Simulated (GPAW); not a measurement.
# Near-edge structure at the Ti K edge of BaTiO3 (Pm-3m)

Aim: the near-edge shape at the Ti K edge of BaTiO3 (Pm-3m), and what the core hole does to it.

Main program and level: GPAW 26.7.0; X-ray absorption from dipole matrix elements to empty bands, plane-wave PAW LDA.

### 1. Set-up

It takes space group Pm-3m (No. 221, cubic). Conventional cell: a = 4.006 Å, b = 4.006 Å, c = 4.006 Å, α = 90.00°, β = 90.00°, γ = 90.00°. Nearest to Ba lie 12 O at 2.83 Å. Ti has 6 O at 2.00 Å nearest. O has 2 Ti at 2.00 Å and 4 Ba at 2.83 Å nearest. Farther neighbours and most contacts between anions are not listed.

Structure file:

```xyz
5
Lattice="4.0060 0.0000 0.0000 0.0000 4.0060 0.0000 0.0000 0.0000 4.0060" Properties=species:S:1:pos:R:3 pbc="T T T"
Ba    2.0030    2.0030    2.0030
Ti    0.0000    0.0000    0.0000
O     0.0000    0.0000    2.0030
O     0.0000    2.0030    0.0000
O     2.0030    0.0000    0.0000
```

### 2. The field without a hole

A plain self-consistent run shows whether there is a gap, which decides the set-up of the core-hole run.

The input, scf.py:

```python
import numpy as np
from ase import Atoms
from ase.parallel import parprint, paropen
from gpaw import GPAW, PW, FermiDirac, Mixer, MixerDif, setup_paths
from gpaw.test import gen
setup_paths.insert(0, '.')
gen('Ti', name='nch1s', xcname='LDA', corehole=(1, 0, 0), write_xml=True)
from gpaw.mpi import world
world.barrier()

atoms = Atoms('BaTiO3',
    cell=[[4.006, 0, 0],
     [0, 4.006, 0],
     [0, 0, 4.006]],
    scaled_positions=[[0.5, 0.5, 0.5],
     [0, 0, 0],
     [0, 0, 0.5],
     [0, 0.5, 0],
     [0.5, 0, 0]],
    pbc=True)
atoms.calc = calc = GPAW(legacy_gpaw=True, mode=PW(500), xc='LDA', setups={1: 'nch1s'},
    kpts={'size': (6, 6, 6), 'gamma': True}, occupations=FermiDirac(0.05),
    charge=0, mixer=Mixer(0.1, 5, 50), maxiter=150,
    convergence={'density': 0.0001}, txt='scf.txt')
energy = atoms.get_potential_energy() + calc.get_reference_energy()
ef = calc.get_fermi_level()
out = dict(energy=energy, fermi=ef, forces=atoms.get_forces().tolist())
parprint(f'all-electron energy {energy:.4f} eV, Fermi level {ef:.4f} eV')
ev = np.array([[calc.get_eigenvalues(k, s) for k in range(len(calc.get_ibz_k_points()))] for s in range(calc.get_number_of_spins())])
out['homo'], out['lumo'], out['counts'] = ev[ev < ef].max(), ev[ev > ef].min(), sorted(set((ev < ef).sum((0, 2)).tolist()))
out['filled'] = (ev[:, 0] < ef).sum(1).tolist()
import json
with paropen('out.json', 'w') as f:
    json.dump(out, f)
```

On the command line:

```console
OMP_NUM_THREADS=1 mpirun -n 4 gpaw python scf.py
```

Numbers of over 12 decimals in the logs are rounded to 6 here.

The program printed:

```text
Input parameters:
  convergence: {density: 0.0001}
  kpts: {gamma: True,
         size: (6, 6, 6)}
  maxiter: 150
  mixer: {backend: pulay,
          beta: 0.1,
          method: separate,
          nmaxold: 5,
          weight: 50}
  mode: {ecut: 500.0,
         name: pw}
  occupations: {fixmagmom: False,
                name: fermi-dirac,
                width: 0.05}
  setups: {1: nch1s}

Initialize ...

[... PAW data sets ...]

Reference energy: -250365.446810  # eV

Spin-paired calculation

[... convergence settings ...]
Symmetries present (total): 48
  [... symmetry matrices ...]

216 k-points: 6 x 6 x 6 Monkhorst-Pack grid + [1/12,1/12,1/12]
20 k-points in the irreducible part of the Brillouin zone
       k-points in crystal coordinates                weights
   0:     0.00000000    0.00000000    0.00000000          1/216
   1:     0.16666667    0.00000000    0.00000000          6/216
   2:     0.16666667    0.16666667    0.00000000         12/216
   3:     0.16666667    0.16666667    0.16666667          8/216
   4:     0.33333333    0.00000000    0.00000000          6/216
   5:     0.33333333    0.16666667    0.00000000         24/216
   6:     0.33333333    0.16666667    0.16666667         24/216
   7:     0.33333333    0.33333333    0.00000000         12/216
   8:     0.33333333    0.33333333    0.16666667         24/216
   9:     0.33333333    0.33333333    0.33333333          8/216
          ...
  19:     0.50000000    0.50000000    0.50000000          1/216

Wave functions: Plane wave expansion
  Cutoff energy: 500.000 eV
  Number of coefficients (min, max): 1614, 1654
  Pulay-stress correction: 0.000000 eV/Ang^3 (de/decut=0.000000)
  Using FFTW library
  Wavefunction extrapolation:
    Improved wavefunction reuse through dual PAW basis

Occupation numbers: Fermi-Dirac:
  width: 0.0500  # eV

Eigensolver
   Davidson(niter=2)

Densities:
  Coarse grid: 21*21*21 grid
  Fine grid: 42*42*42 grid
  Total Charge: 0.000000

Density mixing:
  Method: separate
  Backend: pulay
  Linear mixing parameter: 0.1
  old densities: 5
  Width of damping distribution: 1.1
  Damping of long wavelength oscillations: 50

[... Hamiltonian set-up ...]
Number of atoms: 5
Number of atomic orbitals: 30
Number of bands in calculation: 28
Number of valence electrons: 40
Bands to converge: occupied

... initialized

Initializing position-dependent things.

Density initialized from atomic densities
Creating initial wave functions:
  28 bands from LCAO basis set

Positions:
   0 Ba     2.003000    2.003000    2.003000    ( 0.0000,  0.0000,  0.0000)
   1 Ti     0.000000    0.000000    0.000000    ( 0.0000,  0.0000,  0.0000)
   2 O      0.000000    0.000000    2.003000    ( 0.0000,  0.0000,  0.0000)
   3 O      0.000000    2.003000    0.000000    ( 0.0000,  0.0000,  0.0000)
   4 O      2.003000    0.000000    0.000000    ( 0.0000,  0.0000,  0.0000)

Unit cell:
           periodic     x           y           z      points  spacing
  1. axis:    yes    4.006000    0.000000    0.000000    21     0.1908
  2. axis:    yes    0.000000    4.006000    0.000000    21     0.1908
  3. axis:    yes    0.000000    0.000000    4.006000    21     0.1908

  Lengths:   4.006000   4.006000   4.006000
  Angles:   90.000000  90.000000  90.000000

Effective grid spacing dv^(1/3) = 0.1908

iter:   1   -47.394666
iter:   2   -44.375982   -0.87  -0.96
iter:   3   -42.510997   -1.03  -1.10
iter:   4   -42.496723   -2.34  -1.45
iter:   5   -42.501851c  -2.09  -1.46
iter:   6   -42.587122   -1.79  -1.82
iter:   7   -42.417273   -2.11  -1.73
iter:   8   -42.390667   -3.45  -2.18
iter:   9   -42.390682   -4.99  -3.13
iter:  10   -42.390744c  -5.46  -3.15
iter:  11   -42.390720c  -5.64  -3.15
iter:  12   -42.390675c  -5.50  -3.21
iter:  13   -42.390634c  -6.49  -3.34
iter:  14   -42.390576c  -5.47  -3.45
iter:  15   -42.390576c  -7.19  -4.17c
iter:  16   -42.390576c  -7.65c -4.32c

Converged after 16 iterations.

Dipole moment: (0.000000, 0.000000, 0.000000) |e|*Ang

Energy contributions relative to reference atoms: (reference = -250365.446810)

Kinetic:        +28.231791
Potential:      -30.629618
External:        +0.000000
XC:             -40.152082
Entropy (-ST):   -0.000000
Local:           +0.159333
SIC:             +0.000000
--------------------------
Free energy:    -42.390576
Extrapolated:   -42.390576

Showing only first 2 kpts
 Kpt  Band  Eigenvalues  Occupancy
  0    18      7.13592    2.00000
  0    19      7.13593    2.00000
  0    20      8.96110    0.00000
  0    21      8.96110    0.00000

  1    18      6.95649    2.00000
  1    19      6.95650    2.00000
  1    20      8.99945    0.00000
  1    21      9.50108    0.00000

Fermi level: 8.12988

Gap: 1.692 eV
Transition (v -> c):
  (s=0, k=19, n=19, [0.50, 0.50, 0.50]) -> (s=0, k=0, n=20, [0.00, 0.00, 0.00])
Direct/indirect transitions are different
Direct gap: 1.825 eV
Transition at: (s=0, k=0, n=19, [0.00, 0.00, 0.00])

Forces in eV/Ang:
  0 Ba    0.00000    0.00000    0.00000
  1 Ti    0.00000    0.00000    0.00000
  2 O    -0.00000   -0.00000   -0.00000
  3 O    -0.00000   -0.00000   -0.00000
  4 O    -0.00000   -0.00000   -0.00000
Scalar-relativistic atomic LDA calculation for Ti (Titanium, Z=22)
Core hole in 1s state (1s occupation: 2.0)
600 radial gridpoints.
|------------------------------------------------|
|------------------------------------------------|
[... the atom generator's iteration count ...]

Energy contributions:
-------------------------
Kinetic:     +858.169401
XC:           -40.035523
Potential:  -1669.760805
-------------------------
Total:       -851.626927

state      eigenvalue         ekin         rmax
-----------------------------------------------
1s^2.0 :  -178.412898   235.142209        0.046
2s^2.0 :   -19.674824    40.676506        0.270
2p^6.0 :   -16.315972    39.591103        0.219
3s^2.0 :    -2.287902     8.427789        0.869
3p^6.0 :    -1.425558     7.161594        0.900
3d^2.0 :    -0.164024     3.704740        0.977
4s^2.0 :    -0.168799     0.875365        2.882
4p^0.0 :    -0.056429     0.465286        3.811
-----------------------------------------------
(units: Bohr and Hartree)

Generating PAW setup
Kinetic energy of the core from tauc = 793.509929
Cutoffs:
rc(s)=2.400
rc(p)=2.000
rc(d)=2.000
rc(vbar)=1.800
rc(comp)=2.300
rc(nct)=2.400

Kinetic energy of the core states: 789.184048
Charge: 0.0
Core electrons: 10.0
Valence electrons: 12.0
Pseudo-core charge: 0.000001
Shape function alpha=1.890
Pseudo-electron charge 6.382666
state    eigenvalue         norm
--------------------------------
3s(2) :    -2.287902     0.302066
4s(2) :    -0.168799     0.990650
3p(6) :    -1.425558     0.436626
4p(0) :    -0.056429     0.981035
3d(2) :    -0.164024     0.588737
*d    :     0.835976
--------------------------------

Diagonalizing with gridspacing h=0.050

state   all-electron     PAW
-------------------------------
3s:      -2.287902    -2.288205
3p:      -1.425558    -1.426242
3d:      -0.164024    -0.164519
*f:                    0.065395
-------------------------------
all-electron energy -250407.8374 eV, Fermi level 8.1299 eV
```

The job ended after 7 s (4 MPI ranks of Arm Neoverse V2, shared host; peak memory 0.18 GiB; 28 s of CPU time).

The mesh shows a gap of 1.69 eV, so the hole is first treated in a charged cell, without the excited electron.

### 3. Spectrum without a core hole, Ti atom 2

Without a hole the spectrum is the empty density of states of the right symmetry on the absorber, weighted by matrix elements. It needs only the small cell and serves as the baseline. The data set with a hole of occupation 0 only carries the core orbital.

The absorber has 6 O at 2.00 Å (octahedral, site symmetry m-3m).

The input, xas.py:

```python
import numpy as np
from ase import Atoms
from ase.parallel import parprint, paropen
from gpaw import GPAW, PW, FermiDirac, Mixer, MixerDif, setup_paths
from gpaw.test import gen
setup_paths.insert(0, '.')
gen('Ti', name='nch1s', xcname='LDA', corehole=(1, 0, 0), write_xml=True)
from gpaw.mpi import world
world.barrier()

atoms = Atoms('BaTiO3',
    cell=[[4.006, 0, 0],
     [0, 4.006, 0],
     [0, 0, 4.006]],
    scaled_positions=[[0.5, 0.5, 0.5],
     [0, 0, 0],
     [0, 0, 0.5],
     [0, 0.5, 0],
     [0.5, 0, 0]],
    pbc=True)
atoms.calc = calc = GPAW(legacy_gpaw=True, mode=PW(500), xc='LDA', setups={1: 'nch1s'},
    kpts={'size': (6, 6, 6), 'gamma': True}, occupations=FermiDirac(0.02),
    charge=0, mixer=Mixer(0.1, 5, 50), maxiter=150,
    convergence={'density': 0.0001}, txt='scf.txt')
energy = atoms.get_potential_energy() + calc.get_reference_energy()
ef = calc.get_fermi_level()
out = dict(energy=energy, fermi=ef, forces=atoms.get_forces().tolist())
parprint(f'all-electron energy {energy:.4f} eV, Fermi level {ef:.4f} eV')
ev = np.array([[calc.get_eigenvalues(k, s) for k in range(len(calc.get_ibz_k_points()))] for s in range(calc.get_number_of_spins())])
out['homo'], out['lumo'], out['counts'] = ev[ev < ef].max(), ev[ev > ef].min(), sorted(set((ev < ef).sum((0, 2)).tolist()))
out['filled'] = (ev[:, 0] < ef).sum(1).tolist()

from ase.units import Ha
from gpaw.xas import dipole_matrix_elements
nb = int(calc.get_number_of_electrons() / 2) + 47
top, nb = nb, nb + 8 + nb // 12
nscf = calc.fixed_density(kpts={'size': (6, 6, 6), 'gamma': True}, nbands=nb,
    convergence={'bands': top, 'eigenstates': 1e-5}, maxiter=60, txt='nscf.txt')
cell = atoms.cell.array
ops = [cell.T @ U.T @ np.linalg.inv(cell.T) for U in nscf.wfs.kd.symmetry.op_scc]
filled = [20]  # bands filled in the ground state, by spin
E = np.arange(-25, 34, 0.1)
fwhm = np.interp(E, [4, 25], [0.94, 3.5])
Y, X, zero, highest = 0, 0, 1e9, 1e9
for spin in range(nscf.get_number_of_spins()):
    wfs = nscf.wfs
    A = dipole_matrix_elements(wfs.setups[1])
    eps = np.zeros((wfs.kd.nibzkpts, nb))
    d = np.zeros((3, A.shape[1], wfs.kd.nibzkpts, nb), complex)
    for kpt in wfs.kpt_u:
        if kpt.s == spin and 1 in kpt.P_ani:
            eps[kpt.k] = kpt.eps_n * Ha
            d[:, :, kpt.k] = (kpt.weight * wfs.nspins / 2) ** 0.5 * np.inner(A, kpt.P_ani[1])
    world.sum(eps)
    world.sum(d)
    T = np.einsum('amkn,bmkn->abkn', d, d.conj()).real
    T = sum(np.einsum('ai,ijkn,bj->abkn', R, T, R) for R in ops) / len(ops)
    empty = np.ones_like(eps, bool) & (np.arange(nb) >= filled[spin])
    zero, highest = min(zero, eps[empty].min()), min(highest, eps[:, top - 1].min())
    lines = [(eps, T, empty)] if spin == 0 else lines + [(eps, T, empty)]
for eps, T, empty in lines:
    f = np.einsum('aakn->akn', T).reshape(3, -1)
    x = eps.ravel() - zero
    w = np.interp(x, E, fwhm) / 2.35482
    g = np.exp(-0.5 * ((E[:, None] - x) / w) ** 2) / (w * (2 * np.pi) ** 0.5)
    Y = Y + (f * empty.ravel()) @ g.T
    X = X + (f * ~empty.ravel()) @ g.T
out.update(E=E.round(2).tolist(), xas=Y.tolist(), xes=X.tolist(), zero=zero, valid=highest - zero, nk=len(eps), nb=nb)
for i in range(0, len(E), 10):
    parprint(f'{E[i]:7.2f}', *(f'{v:10.3e}' for v in Y[:, i]))
import json
with paropen('out.json', 'w') as f:
    json.dump(out, f)
```

On the command line:

```console
OMP_NUM_THREADS=1 mpirun -n 4 gpaw python xas.py
```

The program printed:

```text
Input parameters:
  convergence: {density: 0.0001}
  kpts: {gamma: True,
         size: (6, 6, 6)}
  maxiter: 150
  mixer: {backend: pulay,
          beta: 0.1,
          method: separate,
          nmaxold: 5,
          weight: 50}
  mode: {ecut: 500.0,
         name: pw}
  occupations: {fixmagmom: False,
                name: fermi-dirac,
                width: 0.02}
  setups: {1: nch1s}

Initialize ...

[...]
*d    :     0.835976
--------------------------------

Diagonalizing with gridspacing h=0.050

state   all-electron     PAW
-------------------------------
3s:      -2.287902    -2.288205
3p:      -1.425558    -1.426242
3d:      -0.164024    -0.164519
*f:                    0.065395
-------------------------------
all-electron energy -250407.8374 eV, Fermi level 8.0221 eV
[...]
32.00  5.359e-07  5.359e-07  5.359e-07
  33.00  5.144e-07  5.144e-07  5.144e-07
[key lines of the parts left out:]
Converged after 16 iterations.
Dipole moment: (0.000000, 0.000000, 0.000000) |e|*Ang
Free energy:    -42.390576
Fermi level: 8.02206
```

It took 14 s on 4 MPI ranks; peak memory 0.23 GiB.

The Ti K spectrum, Ti atom 2, no core hole (energy from the lowest empty level; intensity scaled to a mean of 1 over the first 20 eV):

```csv
E (eV),intensity
-2.0,0.00
-1.5,0.00
-1.0,0.00
-0.5,0.00
0.0,0.00
0.5,0.01
1.0,0.02
1.5,0.04
2.0,0.06
2.5,0.10
3.0,0.25
3.5,0.40
4.0,0.38
4.5,0.35
5.0,0.41
5.5,0.36
6.0,0.24
6.5,0.17
7.0,0.17
7.5,0.16
8.0,0.12
8.5,0.11
9.0,0.11
9.5,0.12
10.0,0.17
10.5,0.32
11.0,0.63
11.5,1.10
12.0,1.63
12.5,2.05
13.0,2.22
13.5,2.21
14.0,2.14
14.5,2.07
15.0,2.01
15.5,1.94
16.0,1.90
16.5,1.91
17.0,1.99
17.5,2.13
18.0,2.25
18.5,2.31
19.0,2.27
19.5,2.17
20.0,2.03
20.5,1.90
21.0,1.83
21.5,1.82
22.0,1.88
22.5,1.97
23.0,2.06
23.5,2.12
24.0,2.15
24.5,2.19
25.0,2.23
25.5,2.28
26.0,2.31
26.5,2.29
27.0,2.22
27.5,2.09
28.0,1.93
28.5,1.77
29.0,1.64
29.5,1.55
30.0,1.51
30.5,1.50
31.0,1.51
31.5,1.52
32.0,1.52
```

Main maxima below 30 eV (height): 3.7 eV (0.41), 5.1 eV (0.41), 13.2 eV (2.23), 18.6 eV (2.31) and 26.1 eV (2.31). A K edge sees empty p states. The first eV above the zero hold little dipole weight, as the lowest empty bands are of d character; the main edge, of 4p character, rises through 0.6 near 11 eV above the zero.

The same matrix elements for filled bands give the Ti K emission of Ti atom 2 (ground-state approximation; energy from the lowest empty level, largest value 1):

```csv
E (eV),emission
-24.00,0.00
-23.25,0.00
-22.50,0.00
-21.75,0.00
-21.00,0.00
-20.25,0.00
-19.50,0.00
-18.75,0.05
-18.00,0.46
-17.25,0.68
-16.50,0.05
-15.75,0.00
-15.00,0.00
-14.25,0.00
-13.50,0.00
-12.75,0.00
-12.00,0.01
-11.25,0.01
-10.50,0.00
-9.75,0.00
-9.00,0.00
-8.25,0.00
-7.50,0.00
-6.75,0.00
-6.00,0.11
-5.25,0.42
-4.50,0.97
-3.75,0.45
-3.00,0.23
-2.25,0.15
-1.50,0.02
-0.75,0.00
0.00,0.00
0.75,0.00
1.50,0.00
2.25,0.00
3.00,0.00
```

Emission maxima: -17.6 eV (0.81) and -4.4 eV (1.00).

### 4. Supercell without a hole, the energy reference

The photon energy needs a difference of total energies, so the cell and mesh of the coming hole run are first run without a hole.

scf.py, as its differences from that of step 2:

```diff
@@ -10,14 +10,19 @@
 
-atoms = Atoms('BaTiO3',
-    cell=[[4.006, 0, 0],
-     [0, 4.006, 0],
-     [0, 0, 4.006]],
-    scaled_positions=[[0.5, 0.5, 0.5],
+atoms = Atoms('Ba2Ti2O6',
+    cell=[[4.006, 0, 4.006],
+     [0, 4.006, 4.006],
+     [0, -4.006, 4.006]],
+    scaled_positions=[[0.5, 0.25, 0.75],
+     [0.5, 0.75, 0.25],
      [0, 0, 0],
-     [0, 0, 0.5],
-     [0, 0.5, 0],
-     [0.5, 0, 0]],
+     [0, 0.5, 0.5],
+     [0, 0.25, 0.25],
+     [0, 0.75, 0.75],
+     [0, 0.25, 0.75],
+     [0, 0.75, 0.25],
+     [0.5, 0.75, 0.75],
+     [0.5, 0.25, 0.25]],
     pbc=True)
-atoms.calc = calc = GPAW(legacy_gpaw=True, mode=PW(500), xc='LDA', setups={1: 'nch1s'},
-    kpts={'size': (6, 6, 6), 'gamma': True}, occupations=FermiDirac(0.05),
+atoms.calc = calc = GPAW(legacy_gpaw=True, mode=PW(500), xc='LDA', setups={2: 'nch1s'},
+    kpts={'size': (5, 5, 5), 'gamma': True}, occupations=FermiDirac(0.02),
     charge=0, mixer=Mixer(0.1, 5, 50), maxiter=150,
```

On the command line:

```console
OMP_NUM_THREADS=1 mpirun -n 4 gpaw python scf.py
```

The program printed:

```text
Input parameters:
  convergence: {density: 0.0001}
  kpts: {gamma: True,
         size: (5, 5, 5)}
  maxiter: 150
  mixer: {backend: pulay,
          beta: 0.1,
          method: separate,
          nmaxold: 5,
          weight: 50}
  mode: {ecut: 500.0,
         name: pw}
  occupations: {fixmagmom: False,
                name: fermi-dirac,
                width: 0.02}
  setups: {2: nch1s}

Initialize ...

[...]
4s(2) :    -0.168799     0.990650
3p(6) :    -1.425558     0.436626
4p(0) :    -0.056429     0.981035
3d(2) :    -0.164024     0.588737
*d    :     0.835976
--------------------------------

Diagonalizing with gridspacing h=0.050

state   all-electron     PAW
-------------------------------
3s:      -2.287902    -2.288205
3p:      -1.425558    -1.426242
3d:      -0.164024    -0.164519
*f:                    0.065395
-------------------------------
all-electron energy -500815.6967 eV, Fermi level 8.1202 eV
[key lines of the parts left out:]
Converged after 18 iterations.
Dipole moment: (0.000000, 0.000000, 0.000000) |e|*Ang
Free energy:    -84.803055
Fermi level: 8.12018
```

Elapsed: 16 s, on 4 MPI ranks; peak memory 0.22 GiB.

Reference energy: -500815.697 eV with the cores included.

(Part 1 of 2 ends here.)

[Banner, clock and machine lines of the logs are left out without a mark of their own.]

[Logs are printed without paths, hosts, clocks, repeated set-up lines and the standing remarks that a program may print on its own settings, such as how far it seeks lower states.]

[Hosts, paths, dates, database ids (printed as entryN), source tags and the programs' standing remarks are cut or masked in the printed files.]

[Lists of maxima count a maximum above −3 eV only where it reaches 4 % of the highest in the window and stands out from its surroundings by 2 % of it (1.5 % where it reaches 55 %); shoulders and weaker maxima are passed over, and of the rest the first, up to two pre-edge ones and the few strongest are named.]

[This study's Quantum ESPRESSO runs used version 7.5.]
